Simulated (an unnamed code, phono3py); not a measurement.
# Scattering channels in CaO (Lime, Fm-3m), one at a time, part 2 of 5

Wanted: the sensitivity of κ of CaO (Lime) to the choices of the transport step.

Measurements to reproduce:
- thermal conductivity 27 W/m/K near room temperature (given in “Combining the AFLOW GIBBS and Elastic Libraries to efficiently and robustly screen thermo-mechanical properties of solids”, 2017, arXiv:1611.05714)
- thermal conductivity 27 W/m/K near room temperature (given in “Predicting the lattice thermal conductivity of solids by solving the Boltzmann transport equation: AFLOW - AAPL an automated, accurate and efficient framework”, 2017, arXiv:1611.05481)

phono3py 4.10.0; DFT LDA, scalar-relativistic, plane waves, PAW; PAW set soft_1; phono3py on the unnamed code's force constants.

So far, κ at 300 K (W/m/K): step 2 (relaxation-time solution) 36.8; step 4 (isotopes none) 39.2; step 5 (q-mesh of the transport sums 5×5×5) 31.2.

### 6. Another q-mesh, third order supercell 3×3×3, supercell 6×6×6 (run 2)

The q-mesh of the transport sums changes, with the same scattering terms.

Input file phono3py.yaml:

```yaml
phono3py:
  version: "4.10.0"
  frequency_unit_conversion_factor: 15.633302
  symmetry_tolerance: 1.00000e-05

physical_unit:
  atomic_mass: "AMU"
  length: "angstrom"

space_group:
  type: "Fm-3m"
  number: 225
  Hall_symbol: "-F 4 2 3"

primitive_matrix:
- [  1.000000000000000,  0.000000000000000,  0.000000000000000 ]
- [  0.000000000000000,  1.000000000000000,  0.000000000000000 ]
- [  0.000000000000000,  0.000000000000000,  1.000000000000000 ]

supercell_matrix:
- [   3,   0,   0 ]
- [   0,   3,   0 ]
- [   0,   0,   3 ]

# [primitive_cell block left out]
unit_cell:
  lattice:
  - [     0.000000000000000,     2.353680541300000,     2.353680541300000 ] # a
  - [     2.353680541300000,     0.000000000000000,     2.353680541300000 ] # b
  - [     2.353680541300000,     2.353680541300000,     0.000000000000000 ] # c
  points:
  - symbol: Ca # 1
    coordinates: [  0.000000000000000,  0.000000000000000,  0.000000000000000 ]
    mass: 40.078000
    reduced_to: 1
  - symbol: O # 2
    coordinates: [  0.500000000000000,  0.500000000000000,  0.500000000000000 ]
    mass: 15.999000
    reduced_to: 2

# [supercell block left out]
phonon_supercell_matrix:
- [   6,   0,   0 ]
- [   0,   6,   0 ]
- [   0,   0,   6 ]

# [phonon_primitive_cell block left out]
# [phonon_supercell block left out]
nac:
  born_effective_charge:
  - # 1 (Ca)
    - [  2.375246058980478,  0.000000000000000,  0.000000000000000 ]
    - [  0.000000000000000,  2.375246058980478,  0.000000000000000 ]
    - [  0.000000000000000,  0.000000000000000,  2.375246058980478 ]
  - # 2 (O)
    - [ -2.375246058980478,  0.000000000000000,  0.000000000000000 ]
    - [  0.000000000000000, -2.375246058980478,  0.000000000000000 ]
    - [  0.000000000000000,  0.000000000000000, -2.375246058980478 ]
  dielectric_constant:
    - [  3.870742920998764,  0.000000000000000,  0.000000000000000 ]
    - [  0.000000000000000,  3.870742920998764,  0.000000000000000 ]
    - [  0.000000000000000,  0.000000000000000,  3.870742920998764 ]
  unit_conversion_factor: 14.399645
```

On the command line:

```
phono3py phono3py.yaml --mesh 7 7 7 --br --isotope --ts 100 300 600
```

The program printed:

```text
[banner, memory and clock lines left out]
Rust backend (phonors) using rayon (8 threads).
Running in phono3py.load mode.
Spglib version 2.8.0
----------------------------- General settings -----------------------------
Run mode: conductivity-RTA
HDF5 data compression filter: gzip
Crystal structure was read from "phono3py.yaml".
Supercell (dim): [3 3 3]
Phonon supercell (dim-fc2): [6 6 6]
Primitive matrix:
  [1. 0. 0.]
  [0. 1. 0.]
  [0. 0. 1.]
Spacegroup: Fm-3m (225)
Use -v option to watch primitive cell, unit cell, and supercell structures.
[...]
10.772   (   5.160  -15.863    0.000)   16.681
  11.711   ( -29.566   13.497    0.000)   32.501
=================== End of collection of collisions ===================
----------- Thermal conductivity (W/m-k) with tetrahedron method -----------
#  T(K)        xx         yy         zz         yz         xz         xy
  100.0      86.790     86.790     86.790     -0.000     -0.000      0.000
  300.0      29.530     29.530     29.530     -0.000     -0.000      0.000
  600.0      15.367     15.367     15.367     -0.000     -0.000      0.000

Thermal conductivity related properties were written into
"kappa-m777.hdf5".
Summary of calculation was written in "phono3py.yaml".
```

The job ended after 3.8 s (8 threads of Arm Neoverse V1, shared host; peak memory 0.35 GiB).

This mesh is too coarse for the transport sums: κ at 300 K comes out at 29.5 against 36.8 W/(m K) in the base run.

### 7. Another q-mesh, third order supercell 3×3×3, supercell 6×6×6 (run 3)

The q-mesh of the transport sums changes, with the same scattering terms.

phono3py.yaml is that of step 6.

On the command line:

```
phono3py phono3py.yaml --mesh 11 11 11 --br --isotope --ts 100 300 600
```

The program printed:

```text
[banner, memory and clock lines left out]
Rust backend (phonors) using rayon (8 threads).
Running in phono3py.load mode.
Spglib version 2.8.0
----------------------------- General settings -----------------------------
Run mode: conductivity-RTA
HDF5 data compression filter: gzip
Crystal structure was read from "phono3py.yaml".
Supercell (dim): [3 3 3]
Phonon supercell (dim-fc2): [6 6 6]
Primitive matrix:
  [1. 0. 0.]
  [0. 1. 0.]
  [0. 0. 1.]
Spacegroup: Fm-3m (225)
Use -v option to watch primitive cell, unit cell, and supercell structures.
[...]
10.728   (   3.258  -16.681    0.000)   16.996
  11.463   ( -26.433    9.377    0.000)   28.047
=================== End of collection of collisions ===================
----------- Thermal conductivity (W/m-k) with tetrahedron method -----------
#  T(K)        xx         yy         zz         yz         xz         xy
  100.0     119.517    119.517    119.517     -0.000     -0.000      0.000
  300.0      33.596     33.596     33.596     -0.000     -0.000      0.000
  600.0      17.069     17.069     17.069     -0.000     -0.000      0.000

Thermal conductivity related properties were written into
"kappa-m111111.hdf5".
Summary of calculation was written in "phono3py.yaml".
```

Wall time 4.8 s (8 threads); peak memory 0.35 GiB.

W/m/K. Kappa, by row:

```
T (K)     xx     yy     zz  yz  xz  xy
  100  119.5  119.5  119.5   0   0   0
  300   33.6   33.6   33.6   0   0   0
  600  17.07  17.07  17.07   0   0   0
```

κ at 300 K goes from 36.8 in the base run to 33.6 W/(m K).

### 8. Another q-mesh, third order supercell 3×3×3, supercell 6×6×6 (run 4)

The q-mesh of the transport sums changes, with the same scattering terms.

phono3py.yaml is that of step 7.

On the command line:

```
phono3py phono3py.yaml --mesh 15 15 15 --br --isotope --ts 100 300 600
```

The program printed:

```text
[banner, memory and clock lines left out]
Rust backend (phonors) using rayon (8 threads).
Running in phono3py.load mode.
Spglib version 2.8.0
----------------------------- General settings -----------------------------
Run mode: conductivity-RTA
HDF5 data compression filter: gzip
Crystal structure was read from "phono3py.yaml".
Supercell (dim): [3 3 3]
Phonon supercell (dim-fc2): [6 6 6]
Primitive matrix:
  [1. 0. 0.]
  [0. 1. 0.]
  [0. 0. 1.]
Spacegroup: Fm-3m (225)
Use -v option to watch primitive cell, unit cell, and supercell structures.
[...]
10.699   (   2.362  -16.953    0.000)   17.117
  11.355   ( -23.479    7.120    0.000)   24.534
=================== End of collection of collisions ===================
----------- Thermal conductivity (W/m-k) with tetrahedron method -----------
#  T(K)        xx         yy         zz         yz         xz         xy
  100.0     139.107    139.107    139.107     -0.000     -0.000      0.000
  300.0      35.963     35.963     35.963     -0.000     -0.000      0.000
  600.0      18.075     18.075     18.075     -0.000     -0.000      0.000

Thermal conductivity related properties were written into
"kappa-m151515.hdf5".
Summary of calculation was written in "phono3py.yaml".
```

The job ended after 9.9 s (8 threads; peak memory 0.35 GiB).

κ at 300 K goes from 36.8 in the base run to 36.0 W/(m K).

### 9. Another q-mesh, third order supercell 3×3×3, supercell 6×6×6 (run 5)

The q-mesh of the transport sums changes, with the same scattering terms.

phono3py.yaml is that of step 8.

On the command line:

```
phono3py phono3py.yaml --mesh 21 21 21 --br --isotope --ts 100 300 600
```

The program printed:

```text
[banner, memory and clock lines left out]
Rust backend (phonors) using rayon (8 threads).
Running in phono3py.load mode.
Spglib version 2.8.0
----------------------------- General settings -----------------------------
Run mode: conductivity-RTA
HDF5 data compression filter: gzip
Crystal structure was read from "phono3py.yaml".
Supercell (dim): [3 3 3]
Phonon supercell (dim-fc2): [6 6 6]
Primitive matrix:
  [1. 0. 0.]
  [0. 1. 0.]
  [0. 0. 1.]
Spacegroup: Fm-3m (225)
Use -v option to watch primitive cell, unit cell, and supercell structures.
[...]
10.572   (   0.000  -13.470   17.318)   21.940
  11.308   (   0.000   -0.703  -23.408)   23.418
=================== End of collection of collisions ===================
----------- Thermal conductivity (W/m-k) with tetrahedron method -----------
#  T(K)        xx         yy         zz         yz         xz         xy
  100.0     149.509    149.509    149.509     -0.000     -0.000      0.000
  300.0      36.708     36.708     36.708     -0.000     -0.000      0.000
  600.0      18.364     18.364     18.364     -0.000     -0.000      0.000

Thermal conductivity related properties were written into
"kappa-m212121.hdf5".
Summary of calculation was written in "phono3py.yaml".
```

Elapsed: 47 s, on 8 threads; peak memory 0.35 GiB.

κ at 300 K goes from 36.8 in the base run to 36.7 W/(m K).

### 10. Another q-mesh, third order supercell 3×3×3, supercell 6×6×6 (run 6)

The q-mesh of the transport sums changes, with the same scattering terms.

phono3py.yaml is that of step 9.

On the command line:

```
phono3py phono3py.yaml --mesh 27 27 27 --br --isotope --ts 100 300 600
```

The program printed:

```text
[banner, memory and clock lines left out]
Rust backend (phonors) using rayon (8 threads).
Running in phono3py.load mode.
Spglib version 2.8.0
----------------------------- General settings -----------------------------
Run mode: conductivity-RTA
HDF5 data compression filter: gzip
Crystal structure was read from "phono3py.yaml".
Supercell (dim): [3 3 3]
Phonon supercell (dim-fc2): [6 6 6]
Primitive matrix:
  [1. 0. 0.]
  [0. 1. 0.]
  [0. 0. 1.]
Spacegroup: Fm-3m (225)
Use -v option to watch primitive cell, unit cell, and supercell structures.
[...]
10.657   (   1.283  -17.181    0.000)   17.228
  11.243   ( -16.998    3.894    0.000)   17.439
=================== End of collection of collisions ===================
----------- Thermal conductivity (W/m-k) with tetrahedron method -----------
#  T(K)        xx         yy         zz         yz         xz         xy
  100.0     150.087    150.087    150.087     -0.000     -0.000      0.000
  300.0      36.608     36.608     36.608     -0.000     -0.000      0.000
  600.0      18.304     18.304     18.304     -0.000     -0.000      0.000

Thermal conductivity related properties were written into
"kappa-m272727.hdf5".
Summary of calculation was written in "phono3py.yaml".
```

Elapsed: 3.1 min, on 8 threads; peak memory 0.35 GiB; 23 min of CPU time.

W/m/K. Kappa, by row:

```
T (K)     xx     yy     zz  yz  xz  xy
  100  150.1  150.1  150.1   0   0   0
  300  36.61  36.61  36.61   0   0   0
  600   18.3   18.3   18.3   0   0   0
```

κ at 300 K goes from 36.8 in the base run to 36.6 W/(m K).

### 11. Mesh convergence

This step: DFT LDA, scalar-relativistic, plane waves, PAW; PAW set soft_1 (phono3py 4.10.0).

Series, by row:

```
mesh points along each axis  kappa at 100 K (W/m/K)  kappa at 300 K (W/m/K)  kappa at 600 K (W/m/K)  seconds
                          5                   73.42                   31.19                    16.4     3.65
                          7                   86.79                   29.53                   15.37     3.79
                         11                   119.5                    33.6                   17.07     4.84
                         15                   139.1                   35.96                   18.07     9.87
                         21                   149.5                   36.71                   18.36    47.05
                         27                   150.1                   36.61                    18.3    183.9
```

### 12. Boundary scattering, third order supercell 3×3×3, supercell 6×6×6

A boundary term v/L is added to each rate, a simple model of grains or a thin sample.

This step: DFT LDA, scalar-relativistic, plane waves, PAW; PAW set soft_1; phono3py on the unnamed code's force constants (phono3py 4.10.0).

phono3py.yaml is that of step 10.

On the command line:

```
phono3py phono3py.yaml --mesh 23 23 23 --br --isotope --boundary-mfp 0.01 --ts 100 150 200 300 400 500 600 800
```

The program printed:

```text
[banner, memory and clock lines left out]
Rust backend (phonors) using rayon (8 threads).
Running in phono3py.load mode.
Spglib version 2.8.0
----------------------------- General settings -----------------------------
Run mode: conductivity-RTA
HDF5 data compression filter: gzip
Crystal structure was read from "phono3py.yaml".
Supercell (dim): [3 3 3]
Phonon supercell (dim-fc2): [6 6 6]
Primitive matrix:
  [1. 0. 0.]
  [0. 1. 0.]
  [0. 0. 1.]
Spacegroup: Fm-3m (225)
Use -v option to watch primitive cell, unit cell, and supercell structures.
NAC parameters were read from "phono3py.yaml".
fc3 was read from "fc3.hdf5".
fc2 was read from "fc2.hdf5".
----------------------------- Force constants ------------------------------
Max drift of fc3: -0.00000000 (xyx) -0.00000000 (xyx) -0.00000000 (xxy)
Max drift of fc2: -0.00000000 (yy) -0.00000000 (yy)
--------------------------- Calculation settings ---------------------------
Non-analytical term correction (NAC): True
NAC unit conversion factor:  14.39964
BZ integration: Tetrahedron-method
Temperature:  100.0  150.0  200.0  300.0  400.0 ... 800.0
Cutoff frequency: 0.01
Mesh sampling: [ 23 23 23 ]
Generating grid system ... [ 23 23 23 ]
fc3-r2q-transformation over three atoms: True
--------------------------- Phonon calculations ----------------------------
  PRB 50, 13035(R) (1994), PRB 55, 10355 (1997)
  G-cutoff distance: 1.40, Number of G-points: 307, Lambda: 0.29
Running harmonic phonon calculations...
-------------------- Lattice thermal conductivity (RTA) --------------------
Running heat capacity calculations...
Running velocity calculations...
Running isotope scattering calculations with tetrahedron method...
======================= Grid point 0 (1/364) =======================
q-point: ( 0.00  0.00  0.00)
Boundary mean free path (micrometer): 0.01000
Mass variance parameters: 2.98e-04 3.36e-05
Number of triplets: 364
Frequency     group velocity (x, y, z)     |gv|
  -0.000   (   0.000    0.000    0.000)    0.000
   0.000   (   0.000    0.000    0.000)    0.000
   0.000   (   0.000    0.000    0.000)    0.000
   8.705   (   0.000    0.000    0.000)    0.000
   8.705   (   0.000    0.000    0.000)    0.000
   8.705   (   0.000    0.000    0.000)    0.000
======================= Grid point 1 (2/364) =======================
q-point: ( 0.04  0.00  0.00)
Boundary mean free path (micrometer): 0.01000
Mass variance parameters: 2.98e-04 3.36e-05
Number of triplets: 1156
Frequency     group velocity (x, y, z)     |gv|
   0.808   ( -28.954   28.954   28.954)   50.150
   0.808   ( -28.954   28.954   28.954)   50.150
   1.306   ( -46.966   46.966   46.966)   81.347
   8.725   (  -1.430    1.430    1.430)    2.477
   8.725   (  -1.430    1.430    1.430)    2.477
  17.061   (   1.843   -1.843   -1.843)    3.192
[361 grid points left out]
======================= Grid point 2943 (364/364) =======================
q-point: (-0.26  0.48  0.22)
Boundary mean free path (micrometer): 0.01000
Mass variance parameters: 2.98e-04 3.36e-05
Number of triplets: 3180
Frequency     group velocity (x, y, z)     |gv|
   7.429   (  18.175    4.863   -0.000)   18.814
   8.263   ( -18.864   19.894   -0.000)   27.416
   8.354   (   2.362  -20.865    0.000)   20.998
  10.444   (  13.295   15.450   -0.000)   20.383
  10.667   (   1.515  -17.141    0.000)   17.208
  11.264   ( -18.807    4.639    0.000)   19.370
=================== End of collection of collisions ===================
----------- Thermal conductivity (W/m-k) with tetrahedron method -----------
#  T(K)        xx         yy         zz         yz         xz         xy
  100.0       6.372      6.372      6.372     -0.000     -0.000      0.000
  150.0       8.666      8.666      8.666     -0.000     -0.000      0.000
  200.0       9.290      9.290      9.290     -0.000     -0.000      0.000
  300.0       8.955      8.955      8.955     -0.000     -0.000      0.000
  400.0       8.201      8.201      8.201     -0.000     -0.000      0.000
  500.0       7.481      7.481      7.481     -0.000     -0.000      0.000
  600.0       6.859      6.859      6.859     -0.000     -0.000      0.000
  800.0       5.877      5.877      5.877     -0.000     -0.000      0.000

Thermal conductivity related properties were written into
"kappa-m232323.hdf5".
Summary of calculation was written in "phono3py.yaml".
```

Run time: 75 s. Hardware: 8 threads; peak memory 0.35 GiB; 8.9 min of CPU time.

Numbers from this step:

- κ at 300 K: 8.955 W/m/K
- κ xx, yy, zz at 300 K: 8.955, 8.955, 8.955 W/m/K

W/m/K. Kappa, by row:

```
T (K)     xx     yy     zz  yz  xz  xy
  100  6.372  6.372  6.372   0   0   0
  150  8.666  8.666  8.666   0   0   0
  200   9.29   9.29   9.29   0   0   0
  300  8.955  8.955  8.955   0   0   0
  400  8.201  8.201  8.201   0   0   0
  500  7.481  7.481  7.481   0   0   0
  600  6.859  6.859  6.859   0   0   0
  800  5.877  5.877  5.877   0   0   0
```

κ at 300 K goes from 36.8 in the base run to 8.96 W/(m K).

### 13. Boundary scattering, third order supercell 3×3×3, supercell 6×6×6 (run 2)

A boundary term v/L is added to each rate, a simple model of grains or a thin sample.

phono3py.yaml is that of step 12.

On the command line:

```
phono3py phono3py.yaml --mesh 23 23 23 --br --isotope --boundary-mfp 0.03 --ts 100 150 200 300 400 500 600 800
```

The program printed:

```text
[banner, memory and clock lines left out]
Rust backend (phonors) using rayon (8 threads).
Running in phono3py.load mode.
Spglib version 2.8.0
----------------------------- General settings -----------------------------
Run mode: conductivity-RTA
HDF5 data compression filter: gzip
Crystal structure was read from "phono3py.yaml".
Supercell (dim): [3 3 3]
Phonon supercell (dim-fc2): [6 6 6]
Primitive matrix:
  [1. 0. 0.]
  [0. 1. 0.]
  [0. 0. 1.]
Spacegroup: Fm-3m (225)
Use -v option to watch primitive cell, unit cell, and supercell structures.
[...]
----------- Thermal conductivity (W/m-k) with tetrahedron method -----------
#  T(K)        xx         yy         zz         yz         xz         xy
  100.0      15.020     15.020     15.020     -0.000     -0.000      0.000
  150.0      17.824     17.824     17.824     -0.000     -0.000      0.000
  200.0      17.512     17.512     17.512     -0.000     -0.000      0.000
[...]
600.0      10.180     10.180     10.180     -0.000     -0.000      0.000
  800.0       8.319      8.319      8.319     -0.000     -0.000      0.000

Thermal conductivity related properties were written into
"kappa-m232323.hdf5".
Summary of calculation was written in "phono3py.yaml".
```

Wall time 74 s (8 threads); peak memory 0.35 GiB; 8.8 min of CPU time.

Numbers from this step:

```yaml
kappa_at_300_k: 15.24 W/m/K
kappa_xx_yy_zz_at_300_k: 15.24, 15.24, 15.24 W/m/K
```

W/m/K. Kappa, by row:

```
T (K)     xx     yy     zz  yz  xz  xy
  100  15.02  15.02  15.02   0   0   0
  150  17.82  17.82  17.82   0   0   0
  200  17.51  17.51  17.51   0   0   0
  300  15.24  15.24  15.24   0   0   0
  400  13.12  13.12  13.12   0   0   0
  500  11.47  11.47  11.47   0   0   0
  600  10.18  10.18  10.18   0   0   0
  800  8.319  8.319  8.319   0   0   0
```

κ at 300 K goes from 36.8 in the base run to 15.2 W/(m K).

[end of part 2 of 5]

[Logs are printed without paths, hosts, clocks, repeated set-up lines and the standing remarks that a program may print on its own settings, such as how far it seeks lower states.]

[Hosts, paths, dates, database ids (printed as entryN), source tags and the programs' standing remarks are cut or masked in the printed files.]

[A step with changed settings may run another functional than the one named; its input shows which.]
